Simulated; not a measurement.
# V_Th (−2) in a 96-atom cell of ThSiO4 (I4_1/amd)

Wanted: the geometry of V_Th at charge −2 in ThSiO4 (I4_1/amd), and the states that it brings. We take a cell of 96 host atoms with 1 Th taken out.

Calculated with an electronic-structure code; plane-wave PAW DFT, PBEsol; relaxation and single points of a defect supercell at fixed charge in a uniform background.

### 1. The structure

The cell holds 95 atoms: 15 Th, 16 Si and 64 O. Cell: a = 11.891 Å, b = 11.891 Å, c = 11.891 Å, α = 106.3°, β = 106.3°, γ = 116.0°. It derives from ThSiO4 (space group I4_1/amd). Nearest the centre at fractional (0.750, 0.750, 0.500): O94 at 2.36 Å, O79 at 2.36 Å, O89 at 2.36 Å, O82 at 2.36 Å, O56 at 2.45 Å, O48 at 2.45 Å, O88 at 2.45 Å, O81 at 2.45 Å. The cell carries charge −2.

Screening for the image-charge correction: ε∞ = (3.70, 3.70, 3.93), ε0 = (13.49, 13.49, 12.00), from a response run on this crystal (DFPT, PBEsol) at that run's own cell.

The cell's shortest repeat is 11.9 Å.

Spin is on, and the cell's moment is fixed at 2 μB.

### 2. Geometry, PBEsol

Each atom starts 0.05 Å or so off its site in a random direction: a symmetric start keeps its symmetry, and would miss off-centre moves and Jahn–Teller distortions. Forces are taken at the zone centre alone. The cell holds 2 electrons more than the neutral one, with a uniform background that keeps it neutral on the whole. The moment is locked at 2 μB to get this spin state; other moments, where tried, are runs of their own.

Contents of qm2_M2.relax/input.yaml:

```yaml
crystal:
  lattice:
    - [-3.56516472, 3.56516472, 3.15100378]
    - [3.56516472, -3.56516472, 3.15100378]
    - [3.56516472, 3.56516472, -3.15100378]
  atoms:
    - { symbol: Th, position: [0.5, 0.5, 0.0] }
    - { symbol: Th, position: [0.25, 0.75, 0.5] }
    - { symbol: Si, position: [0.0, 0.0, 0.0] }
    - { symbol: Si, position: [0.75, 0.25, 0.5] }
    - { symbol: O, position: [0.166937, 0.344175, 0.177237] }
    - { symbol: O, position: [0.7397, 0.416937, 0.322763] }
    - { symbol: O, position: [0.094175, 0.416937, 0.677237] }
    - { symbol: O, position: [0.166937, 0.9897, 0.822763] }
    - { symbol: O, position: [0.655825, 0.833063, 0.822763] }
    - { symbol: O, position: [0.583063, 0.2603, 0.677237] }
    - { symbol: O, position: [0.583063, 0.905825, 0.322763] }
    - { symbol: O, position: [0.0103, 0.833063, 0.177237] }
  supercell: [2, 2, 2]
  defects: [{ vacancy: 84 }]
total_charge: -2
basis:
  ecutwfc: 420
  xc_grid: 2
hamiltonian:
  xc: pbesol
  pseudopotentials: { kind: paw, paw: { folder: soft_1 }, xc_functional: pbe }
kpoints:
  mp_grid: { grid: [1, 1, 1] }
magnetization:
  spin_polarized: true
  initial_magnetization: 2
  spin_locking: { lock_magnetization: hard }
scf:
  occupations: { method: fixed }
  max_iter: 60
output:
  forces: true
  charged_corrections:
    epsilon: [3.7, 3.7, 3.93]
    static_epsilon: [13.49, 13.49, 12.0]
    defect_position: [0.75, 0.75, 0.5]
relax:
  f_tol: 0.02
  max_steps: 60
  random_displacement: { amplitude: 0.05, seed: 3248 }
checkpoint:
  write: "../qm2_M2.relax.run"
  compress: false
  write_wavefunctions: true
  write_every: 100000
```

Launch:

```
dft run input.yaml --threads 4 --pin off --max-ram 17899MiB --backend cpu --events-out ev --progress --plain --runs-dir out
```

Numbers of over 12 decimals in the logs are rounded to 6 here.

The log of the run:

```text
[... repeated set-up lines and file paths are left out, and long positions are rounded to six places ...]
Engine: dft, aarch64-unknown-linux-gnu
Pseudopotentials: kind: paw
Pseudopotential: Th, paw, valence charge 12, recommended cutoff 420 eV (normal), soft_1/Th.paw
Pseudopotential: Si, paw, valence charge 4, recommended cutoff 420 eV (normal), soft_1/Si.paw
Pseudopotential: O, paw, valence charge 6, recommended cutoff 420 eV (normal), soft_1/O.paw
Functional definition: PBEsol
  exchange = pbesol_x
  correlation = pbesol_c
Crystal: 95 atoms, lattice volume = 1281.617 Å³
Basis set: ecut = 420 eV, 25017 PW (Γ), exchange–correlation on 160×160×160 points (8 copies of the dense FFT grid, shifted against one another)
Bands: 411, of which v1, the nominal top of the filled ones, is band 315 counted from 1 (314 counted from 0)
Symmetry: 1 space group operations
k-points: 1
Non-local potential: Th, projectors of the file, l = 0: 3, l = 1: 2, l = 2: 2, l = 3: 3
Non-local potential: Si, projectors of the file, l = 0: 2, l = 1: 2, l = 2: 1
Non-local potential: O, projectors of the file, l = 0: 2, l = 1: 2, l = 2: 1
PAW form: soft (Blöchl's): semilocal exchange-correlation on the pseudo side does not see the compensation charge
PAW frozen core: Th, regenerated for the run's functional, and the local potential with it (the file was generated under x = pbe(κ = 0.804, μ = 0.219515), c = pbe(β = 0.066725))
PAW frozen core: Si, regenerated for the run's functional, and the local potential with it (the file was generated under x = pbe(κ = 0.804, μ = 0.219515), c = pbe(β = 0.066725))
PAW frozen core: O, regenerated for the run's functional, and the local potential with it (the file was generated under x = pbe(κ = 0.804, μ = 0.219515), c = pbe(β = 0.066725))
PAW one-centre angular grid: Th, 590 points (default); XC on 64 Gauss nodes
PAW one-centre angular grid: Si, 110 points (default); XC on 64 Gauss nodes
PAW one-centre angular grid: O, 110 points (default); XC on 64 Gauss nodes
Initial density: superposition of atomic densities (chi_scale 0.1, normalization cell, long waves kept (reshape's long-wave potential 0.46 eV rms))
Starting moments: Σ|m| = 2 μB on 95 of 95 sites
Initial wavefunctions: pseudopotential atomic-orbital guess
Functional: x = pbesol(κ = 0.804, μ = 0.123457), c = pbesol(β = 0.046)
SCF iter   1: F=—  HF=-241914.268342 eV  |F-HF|=—  |Δ(HF+E_count)|=         —  Δρ=3.86e-2 (↑3.18e-2 ↓3.86e-2)  dr2=1.08e2  dr2_m=1.07e0  M=2.000 μB ∫|m|=2.122 μB  β_m=0.30  ethr=3.10e-3  ⟨swp⟩=4.0  Hψ=2686  notcnv=0  defer=164
preconditioner: auto → Resta (q_TF=auto, 2.424 Å⁻¹)  ε∞=5.8  [insulator: Δε(μ)=0.034 eV  Ē_g=11.583 eV  n_scr=296 (ndim 8)  ℏωp=25.4 eV  f_vac=0.003  ε∞_Penn≈5.8]
spin=Collinear: Resta preconditioning applied to the charge; magnetization (m = ρ↑ − ρ↓) channel mixes plain (no charge-response kernel on spin).
SCF iter   2: F=—  HF=-241900.607202 eV  |F-HF|=—  |Δ(HF+E_count)|=    1.37e1  Δρ=2.80e-2 (↑2.29e-2 ↓2.80e-2)  dr2=4.95e1  dr2_m=7.65e-1  M=2.000 μB ∫|m|=2.153 μB  β_m=0.47  ethr=3.10e-3  ⟨swp⟩=3.0  Hψ=1299  notcnv=0  defer=181
SCF iter   3: F=—  HF=-241894.293337 eV  |F-HF|=—  |Δ(HF+E_count)|=    6.31e0  Δρ=3.18e-2 (↑1.54e-2 ↓3.18e-2)  dr2=3.31e1  dr2_m=1.39e0  M=2.000 μB ∫|m|=2.258 μB  β_m=0.44  ethr=3.10e-3  ⟨swp⟩=4.0  Hψ=1331  notcnv=0  defer=182
SCF iter   4: F=—  HF=-241889.656933 eV  |F-HF|=—  |Δ(HF+E_count)|=    4.64e0  Δρ=2.40e-2 (↑5.78e-3 ↓2.40e-2)  dr2=1.48e1  dr2_m=1.43e0  M=2.000 μB ∫|m|=2.268 μB  β_m=0.45  ethr=3.10e-3  ⟨swp⟩=4.0  Hψ=1370  notcnv=0  defer=184
SCF iter   5: F=—  HF=-241889.545098 eV  |F-HF|=—  |Δ(HF+E_count)|=   1.12e-1  Δρ=1.79e-2 (↑5.35e-3 ↓1.79e-2)  dr2=7.90e0  dr2_m=7.52e-1  M=2.000 μB ∫|m|=2.238 μB  β_m=0.46  ethr=2.36e-3  ⟨swp⟩=2.0  Hψ=1338  notcnv=0  defer=182
SCF iter   6: F=—  HF=-241890.132853 eV  |F-HF|=—  |Δ(HF+E_count)|=   5.88e-1  Δρ=2.72e-2 (↑4.33e-3 ↓2.72e-2)  dr2=1.99e1  dr2_m=1.82e0  M=2.000 μB ∫|m|=2.342 μB  β_m=0.34  ethr=1.25e-3  ⟨swp⟩=2.0  Hψ=1133  notcnv=0  defer=183  recentre
SCF iter   7: F=—  HF=-241889.427577 eV  |F-HF|=—  |Δ(HF+E_count)|=   7.05e-1  Δρ=1.39e-2 (↑2.89e-3 ↓1.39e-2)  dr2=4.22e0  dr2_m=4.44e-1  M=2.000 μB ∫|m|=2.219 μB  β_m=0.41  ethr=1.25e-3  ⟨swp⟩=2.0  Hψ=1322  notcnv=0  defer=182
SCF iter   8: F=—  HF=-241889.172481 eV  |F-HF|=—  |Δ(HF+E_count)|=   2.55e-1  Δρ=8.51e-3 (↑1.71e-3 ↓8.51e-3)  dr2=1.55e0  dr2_m=2.00e-1  M=2.000 μB ∫|m|=2.194 μB  β_m=0.40  ethr=6.69e-4  ⟨swp⟩=3.0  Hψ=683  notcnv=0  defer=181
SCF iter   9: F=—  HF=-241889.168987 eV  |F-HF|=—  |Δ(HF+E_count)|=   3.49e-3  Δρ=6.35e-3 (↑1.23e-3 ↓6.35e-3)  dr2=9.89e-1  dr2_m=1.09e-1  M=2.000 μB ∫|m|=2.192 μB  β_m=0.38  ethr=2.46e-4  ⟨swp⟩=2.0  Hψ=1096  notcnv=0  defer=188
SCF iter  10: F=—  HF=-241889.152259 eV  |F-HF|=—  |Δ(HF+E_count)|=   1.67e-2  Δρ=5.16e-3 (↑8.87e-4 ↓5.16e-3)  dr2=4.33e-1  dr2_m=7.41e-2  M=2.000 μB ∫|m|=2.181 μB  β_m=0.36  ethr=1.57e-4  ⟨swp⟩=2.0  Hψ=904  notcnv=0  defer=183
SCF iter  11: F=—  HF=-241889.157636 eV  |F-HF|=—  |Δ(HF+E_count)|=   5.38e-3  Δρ=3.53e-3 (↑5.80e-4 ↓3.53e-3)  dr2=2.16e-1  dr2_m=3.41e-2  M=2.000 μB ∫|m|=2.181 μB  β_m=0.44  ethr=6.87e-5  ⟨swp⟩=3.0  Hψ=902  notcnv=0  defer=188
SCF iter  12: F=—  HF=-241889.175779 eV  |F-HF|=—  |Δ(HF+E_count)|=   1.81e-2  Δρ=4.63e-3 (↑5.89e-4 ↓4.63e-3)  dr2=4.48e-1  dr2_m=5.60e-2  M=2.000 μB ∫|m|=2.196 μB  β_m=0.36  ethr=3.43e-5  ⟨swp⟩=3.0  Hψ=1018  notcnv=0  defer=188
SCF iter  13: F=—  HF=-241889.165239 eV  |F-HF|=—  |Δ(HF+E_count)|=   1.05e-2  Δρ=2.69e-3 (↑3.47e-4 ↓2.69e-3)  dr2=1.59e-1  dr2_m=1.96e-2  M=2.000 μB ∫|m|=2.192 μB  β_m=0.36  ethr=3.43e-5  ⟨swp⟩=2.0  Hψ=665  notcnv=0  defer=188
SCF iter  14: F=—  HF=-241889.163226 eV  |F-HF|=—  |Δ(HF+E_count)|=   2.01e-3  Δρ=2.19e-3 (↑2.56e-4 ↓2.19e-3)  dr2=1.16e-1  dr2_m=1.25e-2  M=2.000 μB ∫|m|=2.190 μB  β_m=0.25  ethr=2.52e-5  ⟨swp⟩=2.0  Hψ=756  notcnv=0  defer=185
SCF iter  15: F=—  HF=-241889.160848 eV  |F-HF|=—  |Δ(HF+E_count)|=   2.38e-3  Δρ=4.81e-4 (↑1.63e-4 ↓4.81e-4)  dr2=5.06e-3  dr2_m=7.33e-4  M=2.000 μB ∫|m|=2.189 μB  β_m=0.44  ethr=1.84e-5  ⟨swp⟩=2.0  Hψ=648  notcnv=0  defer=185
SCF iter  16: F=—  HF=-241889.164018 eV  |F-HF|=—  |Δ(HF+E_count)|=   3.17e-3  Δρ=1.10e-3 (↑1.50e-4 ↓1.10e-3)  dr2=2.66e-2  dr2_m=3.17e-3  M=2.000 μB ∫|m|=2.190 μB  β_m=0.44  ethr=8.03e-7  ⟨swp⟩=2.5  Hψ=1221  notcnv=0  defer=188
SCF iter  17: F=—  HF=-241889.163128 eV  |F-HF|=—  |Δ(HF+E_count)|=   8.90e-4  Δρ=2.96e-4 (↑8.34e-5 ↓2.96e-4)  dr2=1.75e-3  dr2_m=2.26e-4  M=2.000 μB ∫|m|=2.190 μB  β_m=0.40  ethr=8.03e-7  ⟨swp⟩=2.0  Hψ=1135  notcnv=0  defer=188
[...]
relax step   4: F+E_penalty+E_count = -241893.14652355 eV  Δ(F+E_penalty+E_count) = -5.000e-2 eV  max|allowed force component| = 1.924e-1 eV/Å  Δτ_max = 0.0670 Å  (23 SCF iters, dr2 threshold 5.87e-6 eV, accepted)
relax step   5: F+E_penalty+E_count = -241893.16154924 eV  Δ(F+E_penalty+E_count) = -1.503e-2 eV  max|allowed force component| = 1.139e-1 eV/Å  Δτ_max = 0.0337 Å  (19 SCF iters, dr2 threshold 2.31e-6 eV, accepted)
relax step   6: F+E_penalty+E_count = -241893.17456215 eV  Δ(F+E_penalty+E_count) = -1.301e-2 eV  max|allowed force component| = 1.144e-1 eV/Å  Δτ_max = 0.0219 Å  (16 SCF iters, dr2 threshold 4.54e-6 eV, accepted)
relax step   7: F+E_penalty+E_count = -241893.18490923 eV  Δ(F+E_penalty+E_count) = -1.035e-2 eV  max|allowed force component| = 1.125e-1 eV/Å  Δτ_max = 0.0346 Å  (11 SCF iters, dr2 threshold 4.58e-6 eV, accepted)
relax step   8: F+E_penalty+E_count = -241893.19333505 eV  Δ(F+E_penalty+E_count) = -8.426e-3 eV  max|allowed force component| = 8.120e-2 eV/Å  Δτ_max = 0.0220 Å  (13 SCF iters, dr2 threshold 1.22e-5 eV, accepted)
relax step   9: F+E_penalty+E_count = -241893.19668948 eV  Δ(F+E_penalty+E_count) = -3.354e-3 eV  max|allowed force component| = 1.689e-2 eV/Å  Δτ_max = 0.0140 Å  (9 SCF iters, dr2 threshold 3.44e-6 eV, accepted)
iter 1 solved again at ethr=8.94e-11 eV; its pass at ethr=3.10e-3 eV (dr2=5.63e-7 eV) is discarded
SCF iter   1: F=—  HF=-241893.196690 eV  |F-HF|=—  |Δ(HF+E_count)|=         —  Δρ=4.29e-6 (↑2.87e-6 ↓4.29e-6)  dr2=5.63e-7  dr2_m=3.59e-8  M=2.000 μB ∫|m|=2.226 μB  β_m=0.30  ethr=8.94e-11  ⟨swp⟩=1.0  Hψ=1860  notcnv=0  defer=175
SCF iter   2: F=—  HF=-241893.196690 eV  |F-HF|=—  |Δ(HF+E_count)|=   7.62e-8  Δρ=3.52e-6 (↑2.20e-6 ↓3.52e-6)  dr2=3.85e-7  dr2_m=2.53e-8  M=2.000 μB ∫|m|=2.226 μB  β_m=0.31  ethr=8.93e-11  ⟨swp⟩=2.0  Hψ=810  notcnv=0  defer=175
SCF iter   3: F=—  HF=-241893.196690 eV  |F-HF|=—  |Δ(HF+E_count)|=   4.26e-8  Δρ=2.50e-6 (↑1.73e-6 ↓2.50e-6)  dr2=2.18e-7  dr2_m=1.21e-8  M=2.000 μB ∫|m|=2.226 μB  β_m=0.37  ethr=6.10e-11  ⟨swp⟩=2.0  Hψ=933  notcnv=0  defer=175
iter 4 did not close the SCF: its close was put off for a magnetic moment that had not settled (scf_convergence_deferred on its scf_iter line)
SCF iter   4: F=-241893.196690 eV  HF=-241893.196690 eV  |F-HF|=1.60e-9  |Δ(HF+E_count)|=   1.11e-7  Δρ=9.87e-7 (↑4.92e-7 ↓9.87e-7)  dr2=3.44e-8  dr2_m=1.60e-9  M=2.000 μB ∫|m|=2.226 μB  β_m=0.35  ethr=1.59e-11  ⟨swp⟩=2.0  Hψ=2057  notcnv=0
SCF iter   5: F=-241893.196690 eV  HF=-241893.196690 eV  |F-HF|=4.95e-10  |Δ(HF+E_count)|=   1.37e-8  Δρ=4.85e-7 (↑3.70e-7 ↓4.85e-7)  dr2=8.97e-9  dr2_m=3.18e-10  M=2.000 μB ∫|m|=2.226 μB  ethr=5.46e-12  ⟨swp⟩=1.5  Hψ=1770  notcnv=0
SCF 10 converged in 5 iterations: F = -241893.196690 eV  dr2 = 8.97e-9
relax step  10: F+E_penalty+E_count = -241893.19668977 eV  Δ(F+E_penalty+E_count) = -2.870e-7 eV  max|allowed force component| = 1.714e-2 eV/Å  Δτ_max = 0.0000 Å  (5 SCF iters, accepted)
NSCF: frozen V_eff on 1 k-points
the band table was solved once a step of the walk had ended and its energy, with any forces and stress, was formed, with the checks that follow a solve (3798 applications of the Hamiltonian). They found nothing against the state; [...]
SCF converged after 5 iterations
Magnetization: 2.0000 μB (316.0000 up, 314.0000 down)
Absolute magnetization: 2.2308 μB (∫|ρ↑−ρ↓|, with the PAW one-centre terms)
Spin contamination: 0.0032 ħ² per cell (⟨S²⟩ above its minimum at these occupations)
Per-site moments (μB) at R_I (Å): [(-5.131065991266423e-5, 0.963008), (-3.2706122550563096e-5, 0.968314), (-2.6300110424965725e-6, 0.675559), [... 92 left out ...]
Free energy (F): -241893.196690 eV
Harris-Foulkes:  -241893.196690 eV  (|F-HF|=4.95e-10)
Internal energy: -241893.196690 eV  (E = F + TS)
E sigma→0 (E₀):  -241893.196690 eV
Fermi energy:    7.162441 (↑ 7.093816, ↓ 7.162441) eV
--- Per-component energies (eV) ---
  E_band       = -1041.949389
  E_kinetic    = 14988.547936
  E_local      = -31608.405502  (includes V_loc(G=0)·N_el)
  E_nonlocal   = 5982.487659
  E_hartree    = 11243.063627
  E_xc         = -14395.132604
  E_vxc        = -9344.750781  (∫ρ·V_xc dr)
  E_paw        = -193118.927214  (= ΣΔE_a)
  E_vpaw       = -3546.005568  (= ΣTr[D̂ρ^β])
  E_aug_tail   = 0.050379  (compensation charges beyond the density's cutoff)
  E_ewald      = -34989.700971
  E_core_change = 4.819999  (= ΣΔE_core)
  E_smearing   = -0.000000  (= −TS)
  E_closure    = 0.000000  (closes the sum)
  E_deformation_potential = -33.868834  (in the stress; not in F)
  Σ components = -241893.196690   (vs F -241893.196690, Δ=0.00e0)
--- Forces (eV/Å), atoms counted from 1 ---
  atom   1  Th     0.00659937    -0.00779216    -0.00126343
  atom   2  Th     0.00263548    -0.00070933    -0.00174283
  [... 12 atoms left out ...]
  atom  15  Si     0.00237762     0.00288999     0.01149798
  [... 32 atoms left out ...]
  atom  48  O      0.00188671    -0.00402776    -0.00158415
  [... 7 atoms left out ...]
  atom  56  O     -0.00566130     0.00226661     0.00416872
  [... 22 atoms left out ...]
  atom  79  O     -0.00393864     0.00819858    -0.00154221
  [... 1 atom left out ...]
  atom  81  O     -0.00303316     0.00158026    -0.00707246
  atom  82  O      0.01042943     0.00480880     0.00210844
  [... 3 atoms left out ...]
  atom  86  Si     0.00364230     0.00124577    -0.01210679
  [... 1 atom left out ...]
  atom  88  O      0.00059124    -0.00275589     0.00469851
  atom  89  O      0.00579460    -0.01297859    -0.00622626
  [... 4 atoms left out ...]
  atom  94  O     -0.00611310    -0.00386222     0.00235964
  [... 1 atom left out ...]
  max |Σ_I F_I| component: 1.06e-5 eV/Å
--- Charged-cell corrections in eV (Makov–Payne, q = -2.000 e, ε = [13.490, 13.490, 12.000]) ---
  F (periodic)     = -241893.196690  (uncorrected; the corrections below are reported, never added to it)
  E_corr1          = +0.590221  (monopole, q²α_M/2ε̄L, of the cell on which ε is isotropic)
  F Makov-Payne    = -241892.606468  (F + E_corr1; no measured alignment; for a localised charge, not one spread in a band: unchecked)
  no potential alignment in this run, which stands beside a crystal: run the host's input off dft write-host-input, and read the two finished runs by dft place-levels (neither reads a slab, a wire or a sheet, whose cell leaves a vacuum)
--- Band table (eV) ---
  k-point 0 ↑: bands = ["-29.5078", "-29.4977", "-29.4972", "-29.4888", [... 403 left out ...] "13.3191", "13.3194", "13.3225", "13.3345"]
  k-point 0 ↓: bands = ["-29.5075", "-29.4977", "-29.4972", "-29.4888", [... 403 left out ...] "13.3225", "13.3228", "13.3235", "13.3364"]
--- Relaxed structure (10 steps of the walk, 10 accepted, 0 SCFs on fresh bases) ---
  F+E_penalty+E_count = -241893.19668977 eV   max|allowed force component| = 1.714e-2 eV/Å
  atoms:
    - { symbol: Th, position: [0.250817, 0.248753, 8.684597660957435e-5] }
    - { symbol: Th, position: [0.122870, 0.372468, 0.250156] }
    [... 12 atoms left out ...]
    - { symbol: Si, position: [0.000249, 0.000173, 0.499989] }
    [... 32 atoms left out ...]
    - { symbol: O, position: [0.026125, 0.931428, 0.595122] }
    [... 7 atoms left out ...]
    - { symbol: O, position: [0.568633, 0.473278, 0.405524] }
    [... 22 atoms left out ...]
    - { symbol: O, position: [0.535410, 0.706051, 0.329932] }
    [... 1 atom left out ...]
    - { symbol: O, position: [0.836451, 0.931119, 0.404866] }
    - { symbol: O, position: [0.793419, 0.623190, 0.329262] }
    [... 3 atoms left out ...]
    - { symbol: Si, position: [0.499383, 0.499210, 0.500111] }
    [... 1 atom left out ...]
    - { symbol: O, position: [0.568082, 0.663060, 0.594710] }
    - { symbol: O, position: [0.876328, 0.705324, 0.670014] }
    [... 4 atoms left out ...]
    - { symbol: O, position: [0.794210, 0.964034, 0.670833] }
    [... 1 atom left out ...]
```

Elapsed: 5.7 min, on 4 threads of Arm Neoverse V2, shared host; peak memory 3.1 GiB.

The steps of the relaxation:

| step | energy less that of the first step (eV) | largest force component (eV/Å) |
| --- | --- | --- |
| 1 | 0.0000 | 4.2167 |
| 2 | -2.8747 | 2.2117 |
| 3 | -3.9334 | 0.3064 |
| 4 | -3.9834 | 0.1924 |
| 5 | -3.9984 | 0.1139 |
| 6 | -4.0114 | 0.1144 |
| 7 | -4.0218 | 0.1125 |
| 8 | -4.0302 | 0.0812 |
| 9 | -4.0335 | 0.0169 |
| 10 | -4.0335 | 0.0171 |

The atoms that moved most (Å, from the sites as typed, ahead of the random displacement, the mean shift of all atoms taken out):

| atom | dx | dy | dz | length |
| --- | --- | --- | --- | --- |
| O81 | -0.002 | -0.091 | 0.190 | 0.211 |
| O88 | 0.090 | -0.004 | -0.189 | 0.209 |
| O56 | -0.089 | 0.005 | -0.189 | 0.209 |
| O48 | 0.004 | 0.088 | 0.188 | 0.208 |
| Th38 | -0.001 | -0.160 | -0.060 | 0.171 |
| Th50 | 0.159 | 0.000 | 0.060 | 0.170 |
| Th85 | -0.158 | 0.000 | 0.061 | 0.169 |
| Th74 | 0.000 | 0.157 | -0.061 | 0.168 |

The largest force component ends at 0.0171 eV/Å, within the tolerance of 0.02 eV/Å. The energy fell by 4.03 eV, counted from the randomly displaced start.

Neighbours of the ideal centre at the end:

| atom | distance (Å) |
| --- | --- |
| O94 | 2.491 |
| O79 | 2.493 |
| O82 | 2.493 |
| O89 | 2.495 |
| O48 | 2.655 |
| O81 | 2.656 |
| O88 | 2.661 |
| O56 | 2.661 |

(Continued in part 2 of 2.)

[Logs are printed without paths, hosts, clocks, repeated set-up lines and the standing remarks that a program may print on its own settings, such as how far it seeks lower states.]

[Hosts, paths, dates, database ids (printed as entryN), source tags and the programs' standing remarks are cut or masked in the printed files.]

[A defect's name tells the site on which it was built; relaxed atoms can leave that site.]

[For some hosts the program warned that the k-mesh of the response run may be too coarse for force constants and the static dielectric constant; such warnings are not shown here.]
